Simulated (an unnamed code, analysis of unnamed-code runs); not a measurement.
# O_i (8-fold void) (−2) in a 54-atom cell of MgO (Fm-3m)

Aim: the structure, spin and electronic states of O_i (8-fold void) in MgO (Fm-3m) with charge −2. The model is a cell of 54 host atoms with 1 O put in.

Main program and level: unnamed code; plane-wave PAW DFT, PBEsol; relaxation and single points of a defect supercell at fixed charge in a uniform background.

### Step 1. Set-up

The cell holds 55 atoms: 27 Mg and 28 O. Its edges and angles: a = 8.941 Å, b = 8.941 Å, c = 8.941 Å, α = 60.0°, β = 60.0°, γ = 60.0°. It derives from MgO (space group Fm-3m). Nearest the centre at fractional (0.250, 0.250, 0.917): O55 at 0.00 Å, Mg25 at 1.83 Å, O2 at 1.83 Å, Mg7 at 1.83 Å, O24 at 1.83 Å, O12 at 1.83 Å, Mg19 at 1.83 Å, Mg29 at 1.83 Å. The cell carries charge −2.

Known beforehand: the electronic dielectric constant, 3.24, and the static one, 10.37, from a response run on this crystal (DFPT, PBEsol) at that run's own cell.

The cell's shortest repeat is 8.9 Å.

The total moment is held at 2 μB.

### Step 2. Geometry, PBEsol

Each atom starts 0.05 Å or so off its site in a random direction: a symmetric start keeps its symmetry, and would miss off-centre moves and Jahn–Teller distortions. Forces are taken at the zone centre alone. The cell holds 2 electrons more than the neutral one, with a uniform background that keeps it neutral on the whole. The moment is locked at 2 μB to get this spin state; other moments, where tried, are runs of their own.

File qm2_M2.relax_smeared/input.yaml:

```yaml
crystal:
  lattice:
    - [0.0, 6.32229854, 6.32229854]
    - [6.32229854, 0.0, 6.32229854]
    - [6.32229854, 6.32229854, 0.0]
  atoms:
    - { symbol: Mg, position: [0.0, 0.0, 0.0] }
    - { symbol: O, position: [0.16666667, 0.16666667, 0.16666667] }
    - { symbol: Mg, position: [0.0, 0.0, 0.33333333] }
    - { symbol: O, position: [0.16666667, 0.16666667, 0.5] }
    - { symbol: Mg, position: [0.0, 0.0, 0.66666667] }
    - { symbol: O, position: [0.16666667, 0.16666667, 0.83333333] }
    - { symbol: Mg, position: [0.0, 0.33333333, 0.0] }
    - { symbol: O, position: [0.16666667, 0.5, 0.16666667] }
    - { symbol: Mg, position: [0.0, 0.33333333, 0.33333333] }
    - { symbol: O, position: [0.16666667, 0.5, 0.5] }
    - { symbol: Mg, position: [0.0, 0.33333333, 0.66666667] }
    - { symbol: O, position: [0.16666667, 0.5, 0.83333333] }
    - { symbol: Mg, position: [0.0, 0.66666667, 0.0] }
    - { symbol: O, position: [0.16666667, 0.83333333, 0.16666667] }
    - { symbol: Mg, position: [0.0, 0.66666667, 0.33333333] }
    - { symbol: O, position: [0.16666667, 0.83333333, 0.5] }
    - { symbol: Mg, position: [0.0, 0.66666667, 0.66666667] }
    - { symbol: O, position: [0.16666667, 0.83333333, 0.83333333] }
    - { symbol: Mg, position: [0.33333333, 0.0, 0.0] }
    - { symbol: O, position: [0.5, 0.16666667, 0.16666667] }
    - { symbol: Mg, position: [0.33333333, 0.0, 0.33333333] }
    - { symbol: O, position: [0.5, 0.16666667, 0.5] }
    - { symbol: Mg, position: [0.33333333, 0.0, 0.66666667] }
    - { symbol: O, position: [0.5, 0.16666667, 0.83333333] }
    - { symbol: Mg, position: [0.33333333, 0.33333333, 0.0] }
    - { symbol: O, position: [0.5, 0.5, 0.16666667] }
    - { symbol: Mg, position: [0.33333333, 0.33333333, 0.33333333] }
    - { symbol: O, position: [0.5, 0.5, 0.5] }
    - { symbol: Mg, position: [0.33333333, 0.33333333, 0.66666667] }
    - { symbol: O, position: [0.5, 0.5, 0.83333333] }
    - { symbol: Mg, position: [0.33333333, 0.66666667, 0.0] }
    - { symbol: O, position: [0.5, 0.83333333, 0.16666667] }
    - { symbol: Mg, position: [0.33333333, 0.66666667, 0.33333333] }
    - { symbol: O, position: [0.5, 0.83333333, 0.5] }
    - { symbol: Mg, position: [0.33333333, 0.66666667, 0.66666667] }
    - { symbol: O, position: [0.5, 0.83333333, 0.83333333] }
    - { symbol: Mg, position: [0.66666667, 0.0, 0.0] }
    - { symbol: O, position: [0.83333333, 0.16666667, 0.16666667] }
    - { symbol: Mg, position: [0.66666667, 0.0, 0.33333333] }
    - { symbol: O, position: [0.83333333, 0.16666667, 0.5] }
    - { symbol: Mg, position: [0.66666667, 0.0, 0.66666667] }
    - { symbol: O, position: [0.83333333, 0.16666667, 0.83333333] }
    - { symbol: Mg, position: [0.66666667, 0.33333333, 0.0] }
    - { symbol: O, position: [0.83333333, 0.5, 0.16666667] }
    - { symbol: Mg, position: [0.66666667, 0.33333333, 0.33333333] }
    - { symbol: O, position: [0.83333333, 0.5, 0.5] }
    - { symbol: Mg, position: [0.66666667, 0.33333333, 0.66666667] }
    - { symbol: O, position: [0.83333333, 0.5, 0.83333333] }
    - { symbol: Mg, position: [0.66666667, 0.66666667, 0.0] }
    - { symbol: O, position: [0.83333333, 0.83333333, 0.16666667] }
    - { symbol: Mg, position: [0.66666667, 0.66666667, 0.33333333] }
    - { symbol: O, position: [0.83333333, 0.83333333, 0.5] }
    - { symbol: Mg, position: [0.66666667, 0.66666667, 0.66666667] }
    - { symbol: O, position: [0.83333333, 0.83333333, 0.83333333] }
    - { symbol: O, position: [0.25, 0.25, 0.916667] }
  host:
    repeats: [3, 3, 3]
    atoms:
      - { symbol: Mg, position: [0.0, 0.0, 0.0] }
      - { symbol: O, position: [0.5, 0.5, 0.5] }
total_charge: -2
basis:
  ecutwfc: 420
  xc_grid: 2
hamiltonian:
  xc: pbesol
  pseudopotentials: { kind: paw, paw: { folder: soft_1 }, xc_functional: pbe }
kpoints:
  mp_grid: { grid: [1, 1, 1] }
magnetization:
  spin_polarized: true
  initial_magnetization: 2
  spin_locking: { lock_magnetization: hard }
scf:
  occupations: { method: fermi_dirac, width: 0.01 }
  max_iter: 80
output:
  forces: true
  charged_corrections:
    epsilon: 3.24
    static_epsilon: 10.37
    defect_position: [0.25, 0.25, 0.916667]
relax:
  f_tol: 0.01
  max_steps: 80
  random_displacement: { amplitude: 0.05, seed: 1719 }
checkpoint:
  write: "../qm2_M2.relax_smeared.run"
  compress: false
  write_wavefunctions: true
  write_every: 100000
```

The run is started by

```sh
dft run input.yaml --threads 4 --pin off --max-ram 7536MiB --backend cpu --events-out ev --progress --plain --runs-dir out
```

Numbers of over 12 decimals in the logs are rounded to 6 here.

Output:

```text
[... repeated set-up lines and file paths are left out, and long positions are rounded to six places ...]
Engine: dft, aarch64-unknown-linux-gnu
Pseudopotentials: kind: paw
Pseudopotential: Mg, paw, valence charge 10, recommended cutoff 420 eV (normal), soft_1/Mg.paw
Pseudopotential: O, paw, valence charge 6, recommended cutoff 420 eV (normal), soft_1/O.paw
Functional definition: PBEsol
  exchange = pbesol_x
  correlation = pbesol_c
Crystal: 55 atoms, lattice volume = 505.423 Å³
Basis set: ecut = 420 eV, 9841 PW (Γ), exchange–correlation on 120×120×120 points (8 copies of the dense FFT grid, shifted against one another)
Bands: 276, of which v1, the nominal top of the filled ones, is band 220 counted from 1 (219 counted from 0)
Symmetry: 1 space group operations
k-points: 1
Non-local potential: Mg, projectors of the file, l = 0: 3, l = 1: 2, l = 2: 1
Non-local potential: O, projectors of the file, l = 0: 2, l = 1: 2, l = 2: 1
PAW form: soft (Blöchl's): semilocal exchange-correlation on the pseudo side does not see the compensation charge
PAW frozen core: Mg, regenerated for the run's functional, and the local potential with it (the file was generated under x = pbe(κ = 0.804, μ = 0.219515), c = pbe(β = 0.066725))
PAW frozen core: O, regenerated for the run's functional, and the local potential with it (the file was generated under x = pbe(κ = 0.804, μ = 0.219515), c = pbe(β = 0.066725))
PAW one-centre angular grid: Mg, 110 points (default); XC on 64 Gauss nodes
PAW one-centre angular grid: O, 110 points (default); XC on 64 Gauss nodes
Initial density: superposition of atomic densities (chi_scale 0.1, normalization cell, long waves kept (reshape's long-wave potential 0.29 eV rms))
Starting moments: Σ|m| = 2 μB on 55 of 55 sites
Initial wavefunctions: pseudopotential atomic-orbital guess
Functional: x = pbesol(κ = 0.804, μ = 0.123457), c = pbesol(β = 0.046)
iter 1 solved again at ethr=2.57e-3 eV; its pass at ethr=3.10e-3 eV (dr2=1.13e1 eV) is discarded
SCF iter   1: F=—  HF=-67369.301272 eV  |F-HF|=—  |Δ(HF+E_count)|=         —  Δρ=3.79e-2 (↑3.10e-2 ↓3.79e-2)  dr2=1.13e1  dr2_m=5.65e-1  M=2.000 μB ∫|m|=2.005 μB  β_m=0.30  ethr=2.57e-3  ⟨swp⟩=1.0  Hψ=2960  notcnv=0
preconditioner: auto → Resta (q_TF=auto, 2.666 Å⁻¹)  ε∞=3.6  [insulator: Δε(μ)=0.232 eV  Ē_g=15.432 eV  σ=0.010 eV  W_gap=1.00  n_scr=168 (ndim 8)  ℏωp=24.7 eV  f_vac=0.000  D(μ)=0.00/eV (n_scr^D=0)  ε∞_Penn≈3.6]
spin=Collinear: Resta preconditioning applied to the charge; magnetization (m = ρ↑ − ρ↓) channel mixes plain (no charge-response kernel on spin).
SCF iter   2: F=—  HF=-67369.151141 eV  |F-HF|=—  |Δ(HF+E_count)|=   1.50e-1  Δρ=2.61e-2 (↑2.12e-2 ↓2.61e-2)  dr2=5.48e0  dr2_m=3.33e-1  M=2.000 μB ∫|m|=2.012 μB  β_m=0.59  ethr=2.57e-3  ⟨swp⟩=4.5  Hψ=669  notcnv=0
SCF iter   3: F=—  HF=-67370.190086 eV  |F-HF|=—  |Δ(HF+E_count)|=    1.04e0  Δρ=7.00e-3 (↑6.19e-3 ↓7.00e-3)  dr2=5.38e-1  dr2_m=1.41e-2  M=2.000 μB ∫|m|=2.046 μB  β_m=0.60  ethr=1.25e-3  ⟨swp⟩=2.0  Hψ=1030  notcnv=0  defer=94
SCF iter   4: F=—  HF=-67370.227932 eV  |F-HF|=—  |Δ(HF+E_count)|=   3.78e-2  Δρ=2.57e-3 (↑1.74e-3 ↓2.57e-3)  dr2=5.68e-2  dr2_m=3.36e-3  M=2.000 μB ∫|m|=2.059 μB  β_m=0.63  ethr=1.22e-4  ⟨swp⟩=2.5  Hψ=701  notcnv=0  defer=94
SCF iter   5: F=—  HF=-67370.233322 eV  |F-HF|=—  |Δ(HF+E_count)|=   5.39e-3  Δρ=1.78e-3 (↑7.43e-4 ↓1.78e-3)  dr2=1.98e-2  dr2_m=2.29e-3  M=2.000 μB ∫|m|=2.061 μB  β_m=0.57  ethr=1.29e-5  ⟨swp⟩=2.5  Hψ=960  notcnv=0  defer=94
SCF iter   6: F=—  HF=-67370.233148 eV  |F-HF|=—  |Δ(HF+E_count)|=   1.74e-4  Δρ=5.80e-4 (↑3.27e-4 ↓5.80e-4)  dr2=2.18e-3  dr2_m=2.22e-4  M=2.000 μB ∫|m|=2.062 μB  β_m=0.59  ethr=4.51e-6  ⟨swp⟩=2.0  Hψ=700  notcnv=0  defer=94
SCF iter   7: F=—  HF=-67370.233269 eV  |F-HF|=—  |Δ(HF+E_count)|=   1.22e-4  Δρ=1.75e-4 (↑1.37e-4 ↓1.75e-4)  dr2=2.41e-4  dr2_m=1.86e-5  M=2.000 μB ∫|m|=2.062 μB  β_m=0.62  ethr=4.96e-7  ⟨swp⟩=2.0  Hψ=683  notcnv=0  defer=94
SCF iter   8: F=—  HF=-67370.233426 eV  |F-HF|=—  |Δ(HF+E_count)|=   1.57e-4  Δρ=3.52e-5 (↑3.51e-5 ↓3.52e-5)  dr2=1.37e-5  dr2_m=6.81e-7  M=2.000 μB ∫|m|=2.061 μB  β_m=0.66  ethr=5.47e-8  ⟨swp⟩=2.0  Hψ=682  notcnv=0  defer=94
SCF iter   9: F=—  HF=-67370.233433 eV  |F-HF|=—  |Δ(HF+E_count)|=   6.80e-6  Δρ=1.98e-5 (↑1.29e-5 ↓1.98e-5)  dr2=2.59e-6  dr2_m=2.74e-7  M=2.000 μB ∫|m|=2.061 μB  β_m=0.72  ethr=5.68e-10  ⟨swp⟩=4.0  Hψ=1425  notcnv=0
SCF iter  10: F=-67370.233434 eV  HF=-67370.233434 eV  |F-HF|=1.48e-7  |Δ(HF+E_count)|=   1.13e-6  Δρ=6.49e-6 (↑5.66e-6 ↓6.49e-6)  dr2=4.56e-7  dr2_m=3.33e-8  M=2.000 μB ∫|m|=2.061 μB  ethr=5.68e-10  ⟨swp⟩=3.0  Hψ=1224  notcnv=0
SCF 1 converged in 10 iterations: F = -67370.233434 eV  dr2 = 4.56e-7
  greatest PAW one-centre occupation: 1.000 electrons in one spin orbital (limit 2), on the Mg atom at site 6 (counted from 0), in its partial waves of l = 1
relax step   1: F+E_penalty+E_count = -67370.23343377 eV  Δ(F+E_penalty+E_count) = +0.000e0 eV  max|allowed force component| = 5.700e0 eV/Å  Δτ_max = 0.0000 Å  (10 SCF iters, dr2 threshold 2.50e-6 eV, accepted)
[... the SCF cycles and remarks between the steps are left out from here to the last step ...]
relax step   2: F+E_penalty+E_count = -67374.94678466 eV  Δ(F+E_penalty+E_count) = -4.713e0 eV  max|allowed force component| = 2.796e0 eV/Å  Δτ_max = 0.1997 Å  (6 SCF iters, dr2 threshold 1.00e-4 eV, accepted)
relax step   3: F+E_penalty+E_count = -67376.57339697 eV  Δ(F+E_penalty+E_count) = -1.627e0 eV  max|allowed force component| = 1.755e0 eV/Å  Δτ_max = 0.2000 Å  (6 SCF iters, dr2 threshold 1.00e-4 eV, accepted)
relax step   4: F+E_penalty+E_count = -67377.03795961 eV  Δ(F+E_penalty+E_count) = -4.646e-1 eV  max|allowed force component| = 7.018e-1 eV/Å  Δτ_max = 0.1906 Å  (6 SCF iters, dr2 threshold 1.00e-4 eV, accepted)
relax step   5: F+E_penalty+E_count = -67377.20261129 eV  Δ(F+E_penalty+E_count) = -1.647e-1 eV  max|allowed force component| = 3.307e-1 eV/Å  Δτ_max = 0.2000 Å  (6 SCF iters, dr2 threshold 7.88e-5 eV, accepted)
relax step   6: F+E_penalty+E_count = -67377.21203877 eV  Δ(F+E_penalty+E_count) = -9.427e-3 eV  max|allowed force component| = 4.858e-1 eV/Å  Δτ_max = 0.2000 Å  (7 SCF iters, dr2 threshold 1.75e-5 eV, accepted)
relax step   7: F+E_penalty+E_count = -67377.25599690 eV  Δ(F+E_penalty+E_count) = -4.396e-2 eV  max|allowed force component| = 4.737e-2 eV/Å  Δτ_max = 0.0776 Å  (5 SCF iters, dr2 threshold 5.24e-5 eV, accepted)
relax step   8: F+E_penalty+E_count = -67377.25730308 eV  Δ(F+E_penalty+E_count) = -1.306e-3 eV  max|allowed force component| = 1.448e-2 eV/Å  Δτ_max = 0.0178 Å  (7 SCF iters, dr2 threshold 1.40e-7 eV, accepted)
SCF iter   1: F=—  HF=-67377.257490 eV  |F-HF|=—  |Δ(HF+E_count)|=         —  Δρ=7.60e-4 (↑3.66e-4 ↓7.60e-4)  dr2=1.01e-3  dr2_m=9.18e-4  M=2.000 μB ∫|m|=2.068 μB  β_m=0.30  ethr=2.16e-6  ⟨swp⟩=6.5  Hψ=1339  notcnv=0  defer=95
SCF iter   2: F=—  HF=-67377.257804 eV  |F-HF|=—  |Δ(HF+E_count)|=   3.15e-4  Δρ=5.35e-4 (↑2.64e-4 ↓5.35e-4)  dr2=4.44e-4  dr2_m=4.85e-4  M=2.000 μB ∫|m|=2.068 μB  β_m=0.62  ethr=2.31e-7  ⟨swp⟩=2.0  Hψ=834  notcnv=0  defer=95
SCF iter   3: F=—  HF=-67377.258233 eV  |F-HF|=—  |Δ(HF+E_count)|=   4.28e-4  Δρ=1.21e-4 (↑8.01e-5 ↓1.21e-4)  dr2=1.29e-4  dr2_m=9.75e-6  M=2.000 μB ∫|m|=2.068 μB  β_m=0.55  ethr=1.01e-7  ⟨swp⟩=2.0  Hψ=800  notcnv=0  defer=95
SCF iter   4: F=—  HF=-67377.258212 eV  |F-HF|=—  |Δ(HF+E_count)|=   2.12e-5  Δρ=2.49e-5 (↑1.50e-5 ↓2.49e-5)  dr2=3.10e-6  dr2_m=5.28e-7  M=2.000 μB ∫|m|=2.068 μB  β_m=0.74  ethr=2.92e-8  ⟨swp⟩=2.5  Hψ=679  notcnv=0  defer=95
SCF iter   5: F=—  HF=-67377.257523 eV  |F-HF|=—  |Δ(HF+E_count)|=   6.89e-4  Δρ=7.28e-6 (↑7.22e-6 ↓7.28e-6)  dr2=6.95e-7  dr2_m=1.59e-8  M=2.000 μB ∫|m|=2.068 μB  β_m=0.67  ethr=7.03e-10  ⟨swp⟩=2.0  Hψ=801  notcnv=0  defer=95
iter 6 did not close the SCF: its close was put off for a magnetic moment that had not settled (scf_convergence_deferred on its scf_iter line)
SCF iter   6: F=-67377.257523 eV  HF=-67377.257523 eV  |F-HF|=1.59e-8  |Δ(HF+E_count)|=   1.23e-7  Δρ=1.90e-6 (↑1.63e-6 ↓1.90e-6)  dr2=4.55e-8  dr2_m=4.01e-9  M=2.000 μB ∫|m|=2.068 μB  β_m=0.76  ethr=2.27e-11  ⟨swp⟩=2.0  Hψ=1668  notcnv=0
SCF iter   7: F=-67377.257523 eV  HF=-67377.257523 eV  |F-HF|=2.76e-10  |Δ(HF+E_count)|=   1.70e-9  Δρ=5.38e-7 (↑4.67e-7 ↓5.38e-7)  dr2=3.76e-9  dr2_m=2.67e-10  M=2.000 μB ∫|m|=2.068 μB  ethr=1.03e-11  ⟨swp⟩=2.0  Hψ=1384  notcnv=0
SCF 9 converged in 7 iterations: F = -67377.257523 eV  dr2 = 3.76e-9
relax step   9: F+E_penalty+E_count = -67377.25752288 eV  Δ(F+E_penalty+E_count) = -2.198e-4 eV  max|allowed force component| = 1.405e-3 eV/Å  Δτ_max = 0.0119 Å  (7 SCF iters, accepted)
NSCF: frozen V_eff on 1 k-points
the band table was solved once a step of the walk had ended and its energy, with any forces and stress, was formed, with the checks that follow a solve (1994 applications of the Hamiltonian). They found nothing against the state; [...]
SCF converged after 7 iterations
Stability checked in part: among states of this total moment the steps that led to this state did not find it unstable. No probe was made; neither looks for a lower state of another moment (fixed_total_moment; see scf.lower_state_search)
Magnetization: 2.0000 μB (221.0000 up, 219.0000 down)
Absolute magnetization: 2.0698 μB (∫|ρ↑−ρ↓|, with the PAW one-centre terms)
Spin contamination: 0.0029 ħ² per cell (⟨S²⟩ above its minimum at these occupations)
Per-site moments (μB) at R_I (Å): [(0.0047086, 0.826677), (0.022969, 0.826628), (0.00470704, 0.826630), [... 52 left out ...]
Free energy (F): -67377.257523 eV
Harris-Foulkes:  -67377.257523 eV  (|F-HF|=2.76e-10)
Internal energy: -67377.257523 eV  (E = F + TS)
E sigma→0 (E₀):  -67377.257523 eV
Fermi energy:    12.498911 (↑ 14.009876, ↓ 10.625650) eV
--- Per-component energies (eV) ---
  E_band       = -7823.848725
  E_kinetic    = 6783.043095
  E_local      = -45900.180107  (includes V_loc(G=0)·N_el)
  E_nonlocal   = 6749.645436
  E_hartree    = 15222.268225
  E_xc         = -2780.855348
  E_vxc        = -3582.471782  (∫ρ·V_xc dr)
  E_paw        = -12206.702669  (= ΣΔE_a)
  E_vpaw       = -2318.441505  (= ΣTr[D̂ρ^β])
  E_aug_tail   = 0.019808  (compensation charges beyond the density's cutoff)
  E_ewald      = -35247.073308
  E_core_change = 2.577344  (= ΣΔE_core)
  E_smearing   = -0.000000  (= −TS)
  E_closure    = -0.000000  (closes the sum)
  E_deformation_potential = -36.874718  (in the stress; not in F)
  Σ components = -67377.257523   (vs F -67377.257523, Δ=0.00e0)
--- Forces (eV/Å), atoms counted from 1 ---
  atom   1  Mg     0.00002727    -0.00022512    -0.00036278
  atom   2  O     -0.00043285    -0.00103371     0.00096631
  [... 3 atoms left out ...]
  atom   6  O      0.00028390     0.00056203     0.00036142
  atom   7  Mg     0.00012077     0.00001631     0.00048047
  [... 1 atom left out ...]
  atom   9  Mg     0.00027718     0.00003006    -0.00002647
  [... 2 atoms left out ...]
  atom  12  O      0.00140467    -0.00006637     0.00001082
  [... 6 atoms left out ...]
  atom  19  Mg    -0.00015941     0.00043091    -0.00029823
  [... 4 atoms left out ...]
  atom  24  O      0.00015002    -0.00032741    -0.00048755
  atom  25  Mg     0.00010049    -0.00040281    -0.00012102
  [... 3 atoms left out ...]
  atom  29  Mg    -0.00010850    -0.00026837     0.00019585
  [... 25 atoms left out ...]
  atom  55  O      0.00073737    -0.00088092     0.00080599
  max |Σ_I F_I| component: 4.79e-6 eV/Å
--- Charged-cell corrections in eV (Makov–Payne, q = -2.000 e, ε = 10.370) ---
  F (periodic)     = -67377.257523  (uncorrected; the corrections below are reported, never added to it)
  E_corr1          = +1.006988  (monopole, q²α_M/2εL)
  F Makov-Payne    = -67376.250535  (F + E_corr1; no measured alignment; for a localised charge, not one spread in a band: unchecked)
  no potential alignment in this run, which stands beside a crystal: run the host's input off dft write-host-input, and read the two finished runs by dft place-levels (neither reads a slab, a wire or a sheet, whose cell leaves a vacuum)
--- Band table (eV) ---
  k-point 0 ↑: bands = ["-64.0726", "-64.0708", "-64.0704", "-64.0703", [... 268 left out ...] "20.3832", "20.4456", "20.4456", "20.5390"]
  k-point 0 ↓: bands = ["-64.0670", "-64.0652", "-64.0647", "-64.0647", [... 268 left out ...] "20.4474", "20.5087", "20.5087", "20.6027"]
--- Relaxed structure (9 steps of the walk, 9 accepted, 0 SCFs on fresh bases) ---
  F+E_penalty+E_count = -67377.25752288 eV   max|allowed force component| = 1.405e-3 eV/Å
  atoms:
    - { symbol: Mg, position: [0.003562, -0.004485, -7.227751934685582e-6] }
    - { symbol: O, position: [0.166314, 0.149340, 0.186345] }
    [... 3 atoms left out ...]
    - { symbol: O, position: [0.166301, 0.149371, 0.831542] }
    - { symbol: Mg, position: [-0.008168, 0.322767, 0.009463] }
    [... 1 atom left out ...]
    - { symbol: Mg, position: [0.004364, 0.323724, 0.335860] }
    [... 2 atoms left out ...]
    - { symbol: O, position: [0.126788, 0.622827, 0.791912] }
    [... 6 atoms left out ...]
    - { symbol: Mg, position: [0.331425, 0.008803, -0.003341] }
    [... 4 atoms left out ...]
    - { symbol: O, position: [0.521097, 0.149372, 0.831543] }
    - { symbol: Mg, position: [0.344253, 0.322769, 0.009460] }
    [... 3 atoms left out ...]
    - { symbol: Mg, position: [0.344199, 0.322803, 0.657114] }
    [... 25 atoms left out ...]
    - { symbol: O, position: [0.212343, 0.365964, 0.877664] }
```

The job ended after 46 s (4 threads of Arm Neoverse V2, shared host; peak memory 1.1 GiB).

The steps of the relaxation:

| step | energy less that of the first step (eV) | largest force component (eV/Å) |
| --- | --- | --- |
| 1 | 0.0000 | 5.6999 |
| 2 | -4.7134 | 2.7957 |
| 3 | -6.3400 | 1.7551 |
| 4 | -6.8045 | 0.7018 |
| 5 | -6.9692 | 0.3307 |
| 6 | -6.9786 | 0.4858 |
| 7 | -7.0226 | 0.0474 |
| 8 | -7.0239 | 0.0145 |
| 9 | -7.0241 | 0.0014 |

The atoms that moved most (Å, from the sites as typed, ahead of the random displacement, the mean shift of all atoms taken out):

| atom | dx | dy | dz | length |
| --- | --- | --- | --- | --- |
| O12 | 0.517 | -0.518 | 0.518 | 0.896 |
| O55 | 0.489 | -0.488 | 0.488 | 0.846 |
| O2 | 0.017 | 0.119 | -0.119 | 0.169 |
| O6 | -0.118 | -0.017 | -0.119 | 0.168 |
| O24 | -0.118 | 0.119 | 0.017 | 0.168 |
| Mg7 | -0.005 | 0.005 | -0.125 | 0.125 |
| Mg25 | -0.005 | 0.125 | -0.005 | 0.125 |
| Mg29 | -0.125 | 0.005 | -0.005 | 0.125 |

The largest force component ends at 0.0014 eV/Å, within the tolerance of 0.01 eV/Å. The energy fell by 7.02 eV, counted from the randomly displaced start.

Neighbours of O55 at the end:

| atom | distance (Å) |
| --- | --- |
| Mg25 | 1.846 |
| Mg7 | 1.846 |
| Mg29 | 1.846 |
| O12 | 1.875 |
| O2 | 2.419 |
| O24 | 2.420 |
| O6 | 2.420 |
| Mg19 | 2.607 |

(Part 1 of 2 ends here.)

[Logs are printed without paths, hosts, clocks, repeated set-up lines and the standing remarks that a program may print on its own settings, such as how far it seeks lower states.]

[Hosts, paths, dates, database ids (printed as entryN), source tags and the programs' standing remarks are cut or masked in the printed files.]

[A defect's name tells the site on which it was built; relaxed atoms can leave that site.]

[For some hosts the program warned that the k-mesh of the response run may be too coarse for force constants and the static dielectric constant; such warnings are not shown here.]
